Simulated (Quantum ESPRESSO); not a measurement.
# NaFeAs: magnetism against biaxial strain, part 2 of 2

Aim: follow moments and order energies of NaFeAs with biaxial strain.

Quantum ESPRESSO 7.5; LDA; plane waves with GBRV 1.5 LDA potentials, no spin-orbit coupling.

So far, absolute magnetization (μB): step 2 (biaxial 0.94, ferro ++) 3.21; step 3 (biaxial 0.94, antiferro +-) 3.30.

## (5) Biaxial 1.06, ferro ++

The input, pw.in:

```
&CONTROL
  calculation = 'scf'
  prefix = 'pwscf'
  outdir = './tmp'
  pseudo_dir = './pseudo'
  disk_io = 'nowf'
  tprnfor = .true.
  tstress = .true.
/
&SYSTEM
  ibrav = 0
  nat = 6
  ntyp = 3
  ecutwfc = 40
  ecutrho = 280
  nbnd = 43
  occupations = 'smearing'
  smearing = 'fd'
  degauss = 0.00734986
  nspin = 2
  starting_magnetization(1) = 0
  starting_magnetization(2) = 0.175
  starting_magnetization(3) = 0
/
&ELECTRONS
  conv_thr = 1.2d-08
  electron_maxstep = 150
  mixing_beta = 0.3
/
ATOMIC_SPECIES
Na     22.9898 na_lda_v1.5.uspp.F.UPF
Fe     55.8450 fe_lda_v1.5.uspp.F.UPF
As     74.9216 as_lda_v1.uspp.F.UPF
CELL_PARAMETERS angstrom
   4.1093737832    0.0000000000    0.0000000000
   0.0000000000    4.1093737832    0.0000000000
   0.0000000000    0.0000000000    7.3221662300
ATOMIC_POSITIONS crystal
Na      0.0000000000    0.5000000000    0.3571843000
Na      0.5000000000    0.0000000000    0.6428157000
Fe      0.0000000000    0.0000000000    0.0000000000
Fe      0.5000000000    0.5000000000    0.0000000000
As      0.5000000000    0.0000000000    0.2137191700
As      0.0000000000    0.5000000000    0.7862808300
K_POINTS automatic
8 8 4 0 0 0
```

Started as:

```bash
$ OMP_NUM_THREADS=1 mpirun -n 4 pw.x -nk 4 -in pw.in > pw.out
```

The log of the run:

```text
     [... lines left out ...]
Program PWSCF v.7.5 starts
     [... lines left out ...]
     number of atoms/cell      =            6
     [... lines left out ...]
     number of electrons       =        60.00
     number of Kohn-Sham states=           43
     kinetic-energy cutoff     =      40.0000  Ry
     charge density cutoff     =     280.0000  Ry
     scf convergence threshold =      1.2E-08
     [... lines left out ...]
     16 Sym. Ops., with inversion, found ( 8 have fractional translation)
     [... lines left out ...]
     number of k points=    45  Fermi-Dirac smearing, width (Ry)=  0.0073
     [... lines left out ...]
     iteration # 16     ecut=    40.00 Ry     beta= 0.30
     [... lines left out ...]
     Magnetic moment per site  (integrated on atomic sphere of radius R)
     atom   1 (R=0.310)  charge=  8.3039  magn=  0.0139
     atom   2 (R=0.310)  charge=  8.3039  magn=  0.0139
     atom   3 (R=0.259)  charge= 14.4310  magn=  2.7138
     atom   4 (R=0.259)  charge= 14.4310  magn=  2.7138
     atom   5 (R=0.259)  charge=  2.9892  magn= -0.0205
     atom   6 (R=0.259)  charge=  2.9892  magn= -0.0205
     [... lines left out ...]
     the Fermi energy is     6.4761 ev
!    total energy              =    -770.52070378 Ry
     estimated scf accuracy    <          3.0E-09 Ry
     smearing contrib. (-TS)   =      -0.01265796 Ry
     [... lines left out ...]
     total magnetization       =     5.65 Bohr mag/cell
     absolute magnetization    =     5.88 Bohr mag/cell
     convergence has been achieved in  16 iterations
     [... lines left out ...]
     Total force =     0.072539     Total SCF correction =     0.000052
     [... lines left out ...]
          total   stress  (Ry/bohr**3)                   (kbar)     P=     -105.95
     [... lines left out ...]
```

Run time: 96 s. Hardware: 4 MPI ranks of Arm Neoverse V1, shared host; peak memory 0.86 GiB; 6.4 min of CPU time.

Numbers from this step:

| Quantity | Value |
| --- | --- |
| smearing term TS | 0.1722 eV |
| pressure | -10.60 GPa |
| magnetization | 5.652 μB |
| absolute magnetization | 5.884 μB |
| final state | ferromagnetic |
| largest moment | 2.714 μB |

## (6) An input with a fault

One input was spoiled on purpose, to see how the program answers.

Edit pw.in of step 5 so:

```diff
@@ -26,3 +26,3 @@
   conv_thr = 1.2d-08
-  electron_maxstep = 150
+  electron_maxstep = 60
   mixing_beta = 0.3
@@ -34,4 +34,4 @@
 CELL_PARAMETERS angstrom
-   4.1093737832    0.0000000000    0.0000000000
-   0.0000000000    4.1093737832    0.0000000000
+   3.8767677200    0.0000000000    0.0000000000
+   0.0000000000    3.8767677200    0.0000000000
    0.0000000000    0.0000000000    7.3221662300
@@ -46 +46,3 @@
 8 8 4 0 0 0
+HUBBARD {ortho-atomic}
+U Na-6f 5.0
```

The log of the run:

```text
     [... lines left out ...]
Program PWSCF v.7.5 starts
     [... lines left out ...]
     Error in routine determine_hubbard_occ (1):
     Mismatch between the requested and available manifolds
 %%%%%%%%%%%%%%%%%%%%%%%%%%%%%%%%%%%%%%%%%%%%%%%%%%%%%%%%%%%%%%%%%%%%%%%%%%%%%%
     stopping ...
```

Run time: 0.68 s. Hardware: 4 MPI ranks; peak memory 0.05 GiB.

The program refused the input before any cycle.

The program's message: “determine_hubbard_occ (1): Mismatch between the requested and available manifolds”

The fault put into the input: a U on a shell that the file lacks.

## (7) All points

The runs not shown differ from these in the moved quantity alone.

States, by row:

| biaxial | ferro ++ | antiferro +- | no spin polarisation |
| --- | --- | --- | --- |
| 0.94 | ferromagnetic | antiferromagnetic | non-magnetic |
| 0.96 | ferromagnetic | antiferromagnetic | non-magnetic |
| 0.98 | ferromagnetic | antiferromagnetic | non-magnetic |
| 1 | ferromagnetic | antiferromagnetic | non-magnetic |
| 1.02 | ferromagnetic | antiferromagnetic | non-magnetic |
| 1.04 | ferromagnetic | antiferromagnetic | non-magnetic |
| 1.06 | ferromagnetic | antiferromagnetic | non-magnetic |

Largest site moment against biaxial:

| biaxial (factor) | ferro ++ (μB) | antiferro +- (μB) |
| --- | --- | --- |
| 0.9400 | 1.44 | 1.48 |
| 0.9600 | 1.51 | 1.73 |
| 0.9800 | 1.73 | 1.94 |
| 1.0000 | 2.20 | 2.13 |
| 1.0200 | 2.42 | 2.29 |
| 1.0400 | 2.58 | 2.43 |
| 1.0600 | 2.71 | 2.55 |

Energy less that of the parallel start against biaxial; values in meV a seeded atom:

| biaxial (factor) | antiferro +- | no spin polarisation |
| --- | --- | --- |
| 0.9400 | 51.1 | 96.6 |
| 0.9600 | 15.8 | 98.5 |
| 0.9800 | -24.5 | 104 |
| 1.0000 | -53.7 | 128 |
| 1.0200 | -70.4 | 172 |
| 1.0400 | -80.5 | 226 |
| 1.0600 | -85.2 | 290 |

Energy over the lowest against biaxial; values in meV an atom:

| biaxial (factor) | ferro ++ | antiferro +- | no spin polarisation |
| --- | --- | --- | --- |
| 0.9400 | 0 | 17.0 | 32.2 |
| 0.9600 | 7.97 | 13.3 | 40.8 |
| 0.9800 | 32.8 | 24.6 | 67.5 |
| 1.0000 | 66.5 | 48.6 | 109 |
| 1.0200 | 107 | 83.1 | 164 |
| 1.0400 | 153 | 127 | 229 |
| 1.0600 | 206 | 177 | 303 |

## (8) Results

- moment, parallel start: 1.44 to 2.71 μB
- states met from these starts: antiferromagnetic and ferromagnetic

The moment of the parallel start goes from 1.44 μB at 0.94 to 2.71 μB at 1.06. The net moment of the cell goes from 2.94 to 5.65 μB. The radius of the spheres follows the nearest distance, so part of the change of the site moments is the spheres'. The largest moment of the start antiferro +- lies between 1.48 and 2.55 μB. The start antiferro +- crosses the parallel one in energy within the series: it lies lower at 0.98, 1, 1.02, 1.04 and 1.06. Energies are free energies at an electronic temperature of 1160 K, which lowers moments and differences where the moments are itinerant.

[Logs and program files are shortened in this print: banners, set-up blocks, solver, clock and traceback lines can be left out without a mark of their own.]

[Logs are printed without paths, hosts, clocks, repeated set-up lines and the standing remarks that a program may print on its own settings, such as how far it seeks lower states.]

[Hosts, paths, dates, database ids (printed as entryN), source tags and the programs' standing remarks are cut or masked in the printed files.]

[Where a cell is said to come from a database of computed structures, the database is the Materials Project.]
